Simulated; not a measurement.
# Charge state +2 of V_F-Pt_Mg in MgF2 (P4_2/mnm), part 2 of 2

How does the lattice of MgF2 (P4_2/mnm) respond to V_F-Pt_Mg at charge +2, and which states lie at the filling edge? The model is a cell of 72 host atoms with 1 site emptied and Pt put on another atom's site.

Plane-wave PAW DFT, PBEsol; relaxation and single points of a defect supercell at fixed charge in a uniform background.

So far: Set-up; Relaxing the atoms, PBEsol.

**3. Single point**

Level of this step: plane-wave PAW DFT, PBEsol; single point of a charged defect supercell on the structure relaxed with PBEsol; PAW set soft_1.

The relaxed structure is kept and the sampling changed to a 2×2×2 shifted mesh. This run also reports how far each state near the gap is spread, and the spin density at the nuclei.

The sampling is now a 2×2×2 shifted mesh.

File qp2_M1.point/input.yaml:

```yaml
crystal:
  checkpoint: "../qp2_M1.relax.run"
  host: checkpoint
total_charge: 2
basis:
  ecutwfc: 420
  xc_grid: 2
hamiltonian:
  xc: pbesol
  pseudopotentials: { kind: paw, paw: { folder: soft_1 }, xc_functional: pbe }
kpoints:
  mp_grid: { grid: [2, 2, 2], shift: [0.5, 0.5, 0.5] }
magnetization:
  spin_polarized: true
  initial_magnetization: 1
  spin_locking: { lock_magnetization: hard }
scf:
  occupations: { method: fermi_dirac, width: 0.01 }
  max_iter: 80
output:
  forces: true
  eigenvalues: true
  charged_corrections:
    epsilon: [2.03, 2.03, 2.06]
    static_epsilon: [5.73, 5.73, 4.84]
    defect_position: [0.325866, 0.674134, 0.5]
  eigenstates: { localisation: true }
  populations: true
  efg: {}
checkpoint:
  read: "../qp2_M1.relax.run"
  write: "../qp2_M1.point.run"
  compress: false
  write_wavefunctions: false
  write_every: 100000
```

The run is started by

```
> dft run input.yaml --threads 4 --pin off --max-ram 15073MiB --backend cpu --events-out ev --progress --plain --runs-dir out
```

Numbers of over 12 decimals in the logs are rounded to 6 here.

Output:

```text
[...]
Warning: at least one further symmetry operation maps every atom of the structure, as the run holds it, onto an atom to within 2.10e-5 (fractional), and is not used: no operation is sought that the atoms, as the run holds them, miss by more than 2.00e-5, [...]
crystal.checkpoint: the structure is that of <dir>, a `relax` run, at its step 5: its result, under pbesol at a charge of 2 e; 71 atoms read, 0 with a starting moment; crystal.structure_sha256 for this input is
Pt: output.efg is read without spin–orbit coupling, which moves field gradients at and beside such atoms by some per cent and up to a factor of two; PAW files take it under magnetization.noncollinear and magnetization.spin_orbit
[...]
Crystal: 71 atoms, lattice volume = 791.292 Å³
Basis set: ecut = 420 eV, 15483 PW (Γ), exchange–correlation on 128×128×128 points (8 copies of the dense FFT grid, shifted against one another)
Bands: 359, of which v1, the nominal top of the filled ones, is band 288 counted from 1 (287 counted from 0)
Symmetry: 1 space group operations
[...]
k-points: 4 of 8 (time reversal used)
[...]
Stability of the state it starts from, as read at its close in the collinear treatment: not read negative (Ritz values of 1 − χ₀K, real part plus size of imaginary part, from 1.1 to 1.2, by its mixing steps under no symmetry); [...]
Starting moments: Σ|m| = 1 μB on 71 of 71 sites; this step starts from the density that it was given
[...]
iter 1 solved again at ethr=1.00e-8 eV; its pass at ethr=3.10e-3 eV (dr2=5.76e-5 eV) is discarded
[...]
SCF iter   4: F=-94103.995834 eV  HF=-94103.995834 eV  |F-HF|=3.58e-9  |Δ(HF+E_count)|=   1.81e-8  Δρ=5.38e-7 (↑5.37e-7 ↓5.38e-7)  dr2=7.69e-9  dr2_m=5.63e-10  M=1.000 μB ∫|m|=1.048 μB  ethr=1.30e-11  ⟨swp⟩=3.0  Hψ=7312  notcnv=0
SCF 1 converged in 4 iterations: F = -94103.995834 eV  dr2 = 7.69e-9
[...]
SCF converged after 4 iterations
Magnetization: 1.0000 μB (288.0000 up, 287.0000 down)
Absolute magnetization: 1.0492 μB (∫|ρ↑−ρ↓|, with the PAW one-centre terms)
[...]
Per-site moments (μB) at R_I (Å): [(1.2722923262723683e-5, 0.822885), (1.1349274328894809e-6, 0.820886), (2.5703918375462488e-5, 0.818205), [... 68 left out ...]
Free energy (F): -94103.995834 eV
[...]
Internal energy: -94103.995834 eV  (E = F + TS)
E sigma→0 (E₀):  -94103.995834 eV
Fermi energy:    3.669572 (↑ 4.362398, ↓ 3.591224) eV
[...]
--- Forces (eV/Å), atoms counted from 1 ---
  atom   1  Mg     0.00026397     0.00008059    -0.00066018
  atom   2  Mg     0.00001752     0.00011180     0.00002805
  [... 19 atoms left out ...]
  atom  22  F      0.00058171    -0.00040672     0.00016647
  [... 2 atoms left out ...]
  atom  25  Pt     0.01339236    -0.01340554    -0.00024796
  [... 1 atom left out ...]
  atom  27  F      0.00061726     0.00233614    -0.00341342
  atom  28  F     -0.00218744     0.00037684    -0.00193739
  atom  29  F     -0.00366087     0.00366876    -0.00007099
  [... 2 atoms left out ...]
  atom  32  F     -0.00015531     0.00181950     0.00188442
  atom  33  F      0.00059018    -0.00057506    -0.00004111
  atom  34  F     -0.00269271    -0.00035715     0.00345309
  [... 26 atoms left out ...]
  atom  61  Mg    -0.00110961     0.00076514    -0.00046011
  [... 5 atoms left out ...]
  atom  67  Mg    -0.00098818     0.00071538     0.00050162
  [... 4 atoms left out ...]
  max |Σ_I F_I| component: 2.18e-5 eV/Å
--- PAW observables at the nuclei: V_zz in 10²¹ V/m², potentials from the cell's mean, atoms counted from 1 ---
  [... 42 lines on atoms farther from the defect left out ...]
  atom  22  F  V_zz =    -5.872344   η = 0.4102   by run symmetry: allowed
            electrostatic potential = -735.709533 V   contact ρ = 3114.767037 e/Å³   contact ρ_s (e/Å³): all electrons +0.003125, valence +0.005167
  [... 4 lines on atoms farther from the defect left out ...]
  atom  25  Pt V_zz =    -7.653623   η = 0.4632   by run symmetry: allowed
[...]
atom  27  F  V_zz =   +18.488799   η = 0.4040   by run symmetry: allowed
[...]
atom  28  F  V_zz =   +18.488667   η = 0.4040   by run symmetry: allowed
[...]
atom  29  F  V_zz =   +15.465546   η = 0.4521   by run symmetry: allowed
[...]
atom  32  F  V_zz =   +18.488156   η = 0.4041   by run symmetry: allowed
[...]
atom  33  F  V_zz =    -5.872394   η = 0.4102   by run symmetry: allowed
[...]
atom  34  F  V_zz =   +18.489267   η = 0.4039   by run symmetry: allowed
[...]
atom  61  Mg V_zz =    +1.805925   η = 0.0898   by run symmetry: allowed
[...]
atom  67  Mg V_zz =    +1.805908   η = 0.0899   by run symmetry: allowed
[...]
F Makov-Payne    = n/a  (the rows are of the electrons' constant alone; dft place-levels tells what screens the charge)
[...]
--- Band table (eV; the first three rows and the last of 8) ---
[...]
[... further k-points left out ...]
--- Löwdin populations: 71 sites ---
  site symbol       q [e]    m [muB]
     0     Mg      8.3404    -0.0000
     1     Mg      8.3398    -0.0000
  [... 19 atoms left out ...]
    21      F      7.7706     0.0009
  [... 2 atoms left out ...]
    24     Pt     16.5183     0.6857
  [... 1 atom left out ...]
    26      F      7.5516     0.0095
    27      F      7.5516     0.0095
    28      F      7.6034     0.2238
  [... 2 atoms left out ...]
    31      F      7.5516     0.0095
    32      F      7.7706     0.0009
    33      F      7.5515     0.0095
  [... 26 atoms left out ...]
    60     Mg      8.3335     0.0031
  [... 5 atoms left out ...]
    66     Mg      8.3335     0.0031
  [... 4 atoms left out ...]
  spilling = 0.004236 (of n_electrons = 575.000000)
```

Elapsed: 2.6 min, on 4 threads of Arm Neoverse V2, shared host; peak memory 5.4 GiB; 10 min of CPU time.

Under PBEsol at a 2×2×2 shifted mesh the largest force component on this structure is 0.01 eV/Å.

States next to the filling edge at the first k-point, on the run's own zero (eigenstates.tsv). The participation number counts the atoms that a state is spread over, of 71; bands count from 0.

```
spin  band  energy (eV)  occupation  participation  largest share on  share
down   281        2.236        1.00           24.1               F38   0.07
down   282        2.283        1.00           14.9                F5   0.15
down   283        2.435        1.00           28.8                F5   0.07
down   284        2.725        1.00            2.3              Pt25   0.64
down   285        2.919        1.00            2.5              Pt25   0.61
down   286        2.922        1.00            2.4              Pt25   0.62
down   287        4.254        0.00            2.1              Pt25   0.65
down   288        5.821        0.00            2.8              Pt25   0.57
down   289        8.619        0.00           10.1              Pt25   0.26
down   290       10.294        0.00           65.0              Pt25   0.04
down   291       10.625        0.00           31.6              Pt25   0.08
  up   282        2.280        1.00           14.6                F5   0.15
  up   283        2.432        1.00           29.1                F5   0.06
  up   284        2.571        1.00            2.4              Pt25   0.62
  up   285        2.684        1.00            2.8              Pt25   0.58
  up   286        2.704        1.00            2.9              Pt25   0.57
  up   287        3.083        1.00            2.4              Pt25   0.60
  up   288        5.640        0.00            2.8              Pt25   0.56
  up   289        8.285        0.00            8.4              Pt25   0.29
  up   290       10.228        0.00           66.4              Pt25   0.04
  up   291       10.571        0.00           29.5              Pt25   0.09
  up   292       11.059        0.00           53.9               F22   0.04
```

Under PBEsol at the first k-point of a 2×2×2 shifted mesh, the highest filled state is spin up, spread over 2 of 71 atoms, and the lowest empty one, 1.17 eV above it, is spin down, spread over 2 of 71 atoms.

Löwdin populations of the atoms near the centre, and their excess over far atoms of the same element, which can also hold differences between inequivalent host sites (the log counts sites from 0):

```
atom  distance from the centre (Å)  electrons  excess
Pt25                          0.96     16.518       -
 F27                          2.17      7.552  -0.221
 F28                          2.18      7.552  -0.221
 F32                          2.18      7.552  -0.221
 F34                          2.18      7.552  -0.221
Mg61                          3.00      8.334  -0.006
Mg67                          3.00      8.334  -0.006
 F29                          3.05      7.603  -0.169
```

The largest moments in the atoms' spheres: Pt25 0.42, F29 0.19, F45 0.01, F28 0.01, F32 0.01, F34 0.01 μB.

Isotropic hyperfine couplings from the contact spin densities (Fermi contact term with core polarisation, no dipolar part), the largest:

```
atom  isotope  distance from the centre (Å)  contact spin density (e/Å³)  A (MHz)
Pt25    195Pt                          0.96                         20.6   2980.1
 F29      19F                          3.05                        0.997    621.8
 F45      19F                          5.57                       0.0391     24.4
 F32      19F                          2.18                       0.0232     14.5
 F28      19F                          2.18                       0.0232     14.5
 F27      19F                          2.17                       0.0232     14.5
 F34      19F                          2.18                       0.0232     14.5
 F15      19F                          3.32                      0.00482      3.0
 F70      19F                          3.32                      0.00482      3.0
  F9      19F                          3.32                      0.00482      3.0
```

From the caveats of place-levels on the PBEsol run of this state at a 2×2×2 shifted mesh, each cut to its opening words:

- charge +2 (1 μB): it parts from the run that its charge is read beside by 2 carriers, of which the mean alone is read, by its potential at epsilon [2.03, 2.03, 2.06], taken for [...]
- charge +2 (1 μB): its alignment with the host at atomic sites is doubtful: the mean over the far sites moves by +0.0657 eV from their farther parts to their nearer, more than [...]
- charge +2 (1 μB): its displacements don't fall off away from the defect: farther atoms stand 0.037 Å off the host's places
- charge +2 (1 μB): flagged: stability check not made

**4. What came out**

| Property | Result |
| --- | --- |
| charge | +2 |
| total moment | 1.00 μB, locked in the input |
| energy gained in the first finished relaxation of this state as set up | 2.16 eV, from the randomly displaced start |
| largest displacement from the ideal sites | 0.25 Å |
| atoms nearest to the centre | Pt 0.96, F 2.17, F 2.18, F 2.18, F 2.18, Mg 3.00, Mg 3.00, F 3.05 Å |
| correction by place-levels, image charge and alignment (PBEsol) | 1.84 eV |
| highest filled state at the first k-point | spin up, spread over 2 of 71 atoms |
| lowest empty state at the first k-point | 1.17 eV above it, spin down, spread over 2 of 71 atoms |
| largest moment in an atom's sphere | 0.42 μB on Pt25 |
| largest contact hyperfine coupling | 2980 MHz (195Pt, Pt25) |

At charge +2 the cell relaxes by 2.16 eV from its start (a figure that depends in part on that start) in its first finished relaxation; after the last one (PBEsol) atoms stand up to 0.25 Å from the ideal sites; at the first k-point the highest filled state is spread over 2 of 71 atoms and the lowest empty one lies 1.17 eV above it. place-levels (PBEsol) holds charge +2 at 1 μB, and puts (+2/+1) at 0.93 eV above the valence top, with a gap of 6.89 eV. The energy fell by 2.159 eV from the randomly displaced start; against the sites as typed, Mg61 ends farthest off, by 0.25 Å, once the mean shift is taken out. Against a neutral run at the same places, place-levels reads the difference in charge as narrow (1.34 Å where it is widest against the cell, wide from 1.61 Å); the carrier so read can be that of either run. Keep in mind: PBEsol makes the gap too small and tends to spread out bound carriers; spin–orbit coupling, which can matter with heavy atoms, is left out.

[Logs are printed without paths, hosts, clocks, repeated set-up lines and the standing remarks that a program may print on its own settings, such as how far it seeks lower states.]

[Hosts, paths, dates, database ids (printed as entryN), source tags and the programs' standing remarks are cut or masked in the printed files.]

[A defect's name tells the site on which it was built; relaxed atoms can leave that site.]

[For some hosts the program warned that the k-mesh of the response run may be too coarse for force constants and the static dielectric constant; such warnings are not shown here.]
